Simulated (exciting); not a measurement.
## Core excitons at the C K edge of Li2CO3

How far do the exchange and direct terms reshape the C K edge of Li2CO3?

Program: exciting sodium. Level of theory: X-ray absorption, core-level Bethe-Salpeter equation, exchange and statically screened direct term, Tamm-Dancoff, all-electron LAPW+lo LDA. Results are calculated unless marked as measured.

### Step 1. Starting point

It takes space group P6_3/mcm (No. 193, hexagonal). Conventional cell: a = 4.457 Å, b = 4.457 Å, c = 5.125 Å, α = 90.00°, β = 90.00°, γ = 120.00°. Nearest to O lie 1 C at 1.30 Å and 4 Li at 2.04 Å. Nearest to C lie 3 O at 1.30 Å. Nearest to Li lie 6 O at 2.04 Å. Farther neighbours and most contacts between anions are not listed.

Structure file:

```cif
data_structure
_symmetry_space_group_name_H-M 'P6_3/mcm'
_symmetry_Int_Tables_number 193
_cell_length_a 4.4568
_cell_length_b 4.4568
_cell_length_c 5.1254
_cell_angle_alpha 90.000
_cell_angle_beta 90.000
_cell_angle_gamma 120.000
_cell_volume 88.17
loop_
_atom_site_label
_atom_site_type_symbol
_atom_site_symmetry_multiplicity
_atom_site_Wyckoff_symbol
_atom_site_fract_x
_atom_site_fract_y
_atom_site_fract_z
_atom_site_occupancy
O1 O 6 g 0.00000 0.70890 0.75000 1
C1 C 2 a 0.00000 0.00000 0.75000 1
Li1 Li 4 d 0.33333 0.66667 0.50000 1
```

Differences between curves are given as r.m.s. difference over r.m.s. height.

### Step 2. The self-consistent potential

The species files are the program's own, with muffin-tin radii set in the input.

The input, input.xml:

```
<input>
  <title>Li2CO3</title>
  <structure speciespath="." autormt="false" epslat="1.0e-5">
    <crystal>
      <basevect>8.4221297381 0.0000000000 0.0000000000</basevect>
      <basevect>-4.2110648690 7.2937783071 0.0000000000</basevect>
      <basevect>0.0000000000 0.0000000000 9.6856022774</basevect>
    </crystal>
    <species speciesfile="O.xml" rmt="1.189">
      <atom coord="0.0000000000 0.7089000000 0.7500000000"/>
      <atom coord="0.7089000000 0.7089000000 0.2500000000"/>
      <atom coord="0.7089000000 0.0000000000 0.7500000000"/>
      <atom coord="0.0000000000 0.2911000000 0.2500000000"/>
      <atom coord="0.2911000000 0.2911000000 0.7500000000"/>
      <atom coord="0.2911000000 0.0000000000 0.2500000000"/>
    </species>
    <species speciesfile="C.xml" rmt="1.189">
      <atom coord="0.0000000000 0.0000000000 0.7500000000"/>
      <atom coord="0.0000000000 0.0000000000 0.2500000000"/>
    </species>
    <species speciesfile="Li.xml" rmt="1.724">
      <atom coord="0.3333333333 0.6666666667 0.5000000000"/>
      <atom coord="0.6666666667 0.3333333333 0.0000000000"/>
      <atom coord="0.6666666667 0.3333333333 0.5000000000"/>
      <atom coord="0.3333333333 0.6666666667 0.0000000000"/>
    </species>
  </structure>
  <groundstate do="fromscratch" xctype="LDA_PW" ngridk="4 4 3" rgkmax="6.5" gmaxvr="15" nempty="8" swidth="0.001" maxscl="100" epsengy="1e-5"/>
</input>
```

The run is started by

```bash
$ OMP_NUM_THREADS=1 mpirun -n 2 exciting
```

The program printed:

```text
EXCITING SODIUM started
********************************************************************************
* Ground-state run starting from atomic densities                              *
********************************************************************************
+ Starting initialization                                                      +
 Lattice vectors (cartesian) :
      8.4221297381      0.0000000000      0.0000000000
     -4.2110648690      7.2937783071      0.0000000000
      0.0000000000      0.0000000000      9.6856022774
 Reciprocal lattice vectors (cartesian) :
      0.7460328329      0.4307222569     -0.0000000000
      0.0000000000      0.8614445138      0.0000000000
      0.0000000000     -0.0000000000      0.6487139496
 Unit cell volume                           :     594.9782878577
 Brillouin zone volume                      :       0.4169063284
 Species :    1 (O)
     parameters loaded from                 :    O.xml
     name                                   :    oxygen
     nuclear charge                         :      -8.00000000
     electronic charge                      :       8.00000000
     atomic mass                            :   29165.12203000
     muffin-tin radius                      :       1.18900000
     # of radial points in muffin-tin       :     250
     atomic positions (lattice) :
       1 :   0.00000000  0.70890000  0.00000000
       2 :   0.70890000  0.70890000  0.50000000
       3 :   0.70890000  0.00000000  0.00000000
       4 :   0.00000000  0.29110000  0.50000000
       5 :   0.29110000  0.29110000  0.00000000
       6 :   0.29110000  0.00000000  0.50000000
 Species :    2 (C)
     parameters loaded from                 :    C.xml
     name                                   :    carbon
     nuclear charge                         :      -6.00000000
     electronic charge                      :       6.00000000
     atomic mass                            :   21894.16673000
     muffin-tin radius                      :       1.18900000
     # of radial points in muffin-tin       :     250
     atomic positions (lattice) :
       1 :   0.00000000  0.00000000  0.00000000
       2 :   0.00000000  0.00000000  0.50000000
 Species :    3 (Li)
     parameters loaded from                 :    Li.xml
     name                                   :    lithium
     nuclear charge                         :      -3.00000000
     electronic charge                      :       3.00000000
     atomic mass                            :   12652.66897000
     muffin-tin radius                      :       1.72400000
     # of radial points in muffin-tin       :     250
     atomic positions (lattice) :
       1 :   0.33333333  0.66666667  0.75000000
       2 :   0.66666667  0.33333333  0.25000000
       3 :   0.66666667  0.33333333  0.75000000
       4 :   0.33333333  0.66666667  0.25000000
 Total number of atoms per unit cell        :      12
 Spin treatment                             :    spin-unpolarised
 Number of Bravais lattice symmetries       :      24
 Number of crystal symmetries               :      24
 k-point grid                               :       4    4    3
 Total number of k-points                   :       8
 k-point set is reduced with crystal symmetries
 R^MT_min * |G+k|_max (rgkmax)              :       6.50000000
 Species with R^MT_min                      :       1 (O)
 Maximum |G+k| for APW functions            :       5.46677881
 Maximum |G| for potential and density      :      15.00000000
 G-vector grid sizes                        :      45    45    48
 Total number of G-vectors                  :   33881
 Maximum angular momentum used for
     APW functions                          :       8
     computing H and O matrix elements      :       8
     potential and density                  :       8
     inner part of muffin-tin               :       2
 Total nuclear charge                       :     -72.00000000
 Total electronic charge                    :      72.00000000
 Total core charge                          :      16.00000000
 Total valence charge                       :      56.00000000
 Number of empty states                     :       8
 Total number of valence states             :      37
 Maximum Hamiltonian size                   :    1696
 Maximum number of plane-waves              :    1656
 Total number of local-orbitals             :      40
 Exchange-correlation type                  :       3
     Perdew-Wang, Phys. Rev. B 45, 13244 (1992)
 Smearing scheme                            :    Gaussian
 Smearing width                             :       0.00100000
 Using multisecant Broyden potential mixing
+ Ending initialization                                                        +
********************************************************************************
* Groundstate module started                                                   *
********************************************************************************
 Output level for this task is set to normal
+ Self-consistent loop started                                                 +
 Density and potential initialised from atomic data
+ SCF iteration number :    1                                                  +
 Total energy                               :      -564.69367981
 _______________________________________________________________
 Fermi energy                               :         0.16935781
 Kinetic energy                             :       548.64823514
 Coulomb energy                             :     -1046.26384654
 Exchange energy                            :       -62.12553707
 Correlation energy                         :        -4.95253134
 DOS at Fermi energy (states/Ha/cell)       :         0.00000000
 Electron charges :
     core                                   :        16.00000000
     core leakage                           :         0.00163233
     valence                                :        56.00000000
     interstitial                           :        20.56543945
     charge in muffin-tin spheres :
                  atom     1     O          :         6.03232481
                  atom     2     O          :         6.03232481
                  atom     3     O          :         6.03232481
                  atom     4     O          :         6.03232481
                  atom     5     O          :         6.03232481
                  atom     6     O          :         6.03232481
                  atom     7     C          :         3.33019595
                  atom     8     C          :         3.33019595
                  atom     9    Li          :         2.14505495
                  atom    10    Li          :         2.14505495
                  atom    11    Li          :         2.14505495
                  atom    12    Li          :         2.14505495
     total charge in muffin-tins            :        51.43456055
     total charge                           :        72.00000000
 Estimated fundamental gap                  :         0.22997299
        valence-band maximum at    4      0.2500  0.2500  0.0000
     conduction-band minimum at    1      0.0000  0.0000  0.0000
[... further iterations ...]
| Convergence targets achieved. Performing final SCF iteration                 +
 Total energy                               :      -554.52953037
 _______________________________________________________________
 Fermi energy                               :         0.20264993
 Kinetic energy                             :       551.79815143
 Coulomb energy                             :     -1040.31762096
 Exchange energy                            :       -61.09830140
 Correlation energy                         :        -4.91175945
 DOS at Fermi energy (states/Ha/cell)       :         0.00000000
 Electron charges :
     core                                   :        16.00000000
     core leakage                           :         0.00161166
     valence                                :        56.00000000
     interstitial                           :        21.83657576
     charge in muffin-tin spheres :
                  atom     1     O          :         5.71869633
                  atom     2     O          :         5.71869633
                  atom     3     O          :         5.71869633
                  atom     4     O          :         5.71869633
                  atom     5     O          :         5.71869633
                  atom     6     O          :         5.71869633
                  atom     7     C          :         3.56942855
                  atom     8     C          :         3.56942855
                  atom     9    Li          :         2.17809729
                  atom    10    Li          :         2.17809729
                  atom    11    Li          :         2.17809729
                  atom    12    Li          :         2.17809729
     total charge in muffin-tins            :        50.16342424
     total charge                           :        72.00000000
 Estimated fundamental gap                  :         0.13178574
        valence-band maximum at    4      0.2500  0.2500  0.0000
     conduction-band minimum at    1      0.0000  0.0000  0.0000
+ Self-consistent loop stopped                                                 +
 STATE.OUT is written
********************************************************************************
* Groundstate module stopped                                                   *
********************************************************************************
 Total time spent (seconds)                 :       476.71
| EXCITING SODIUM stopped                                                      =
```

Wall time 8 min (2 MPI ranks of Arm Neoverse V2, shared host).

The mesh shows a gap of 3.59 eV. Core levels (Dirac, from the valence top):

| atom | level | energy (eV) |
| --- | --- | --- |
| O | 1s1/2 | -500.7 |
| C | 1s1/2 | -264.8 |

### Step 3. A richer basis for the empty states

Each species file gets more local orbitals, built from u and its energy derivative at 0.15 Ha and u at 0.9 Ha.

input.xml is that of step 2.

The input, SPECIES.xml, added lines:

```
<lo l="L">  <!-- L = 0, 1, 2 -->
  <wf matchingOrder="0" trialEnergy="0.1500" searchE="false"/>
  <wf matchingOrder="1" trialEnergy="0.1500" searchE="false"/>
  <wf matchingOrder="0" trialEnergy="0.9000" searchE="false"/>
</lo>
```

The run is started by

```bash
$ OMP_NUM_THREADS=1 mpirun -n 2 exciting
```

The program printed:

```text
EXCITING SODIUM started
********************************************************************************
* Ground-state run starting from atomic densities                              *
********************************************************************************
+ Starting initialization                                                      +
[... lattice and species ...]
 Spin treatment                             :    spin-unpolarised
 Number of Bravais lattice symmetries       :      24
[...]
valence-band maximum at    4      0.2500  0.2500  0.0000
     conduction-band minimum at    1      0.0000  0.0000  0.0000
+ Self-consistent loop stopped                                                 +
 STATE.OUT is written
********************************************************************************
* Groundstate module stopped                                                   *
********************************************************************************
 Total time spent (seconds)                 :       498.14
| EXCITING SODIUM stopped                                                      =
[key lines of the parts left out:]
Total energy                               :      -554.53179759
Fermi energy                               :         0.20286906
```

Elapsed: 8.3 min, on 2 MPI ranks.

Against the first ground state the total energy moves by -5 meV an atom and the gap by 0.00 eV.

[end of part 1 of 3]

[Banner, clock and machine lines of the logs are left out without a mark of their own.]

[Logs are printed without paths, hosts, clocks, repeated set-up lines and the standing remarks that a program may print on its own settings, such as how far it seeks lower states.]

[Hosts, paths, dates, database ids (printed as entryN), source tags and the programs' standing remarks are cut or masked in the printed files.]
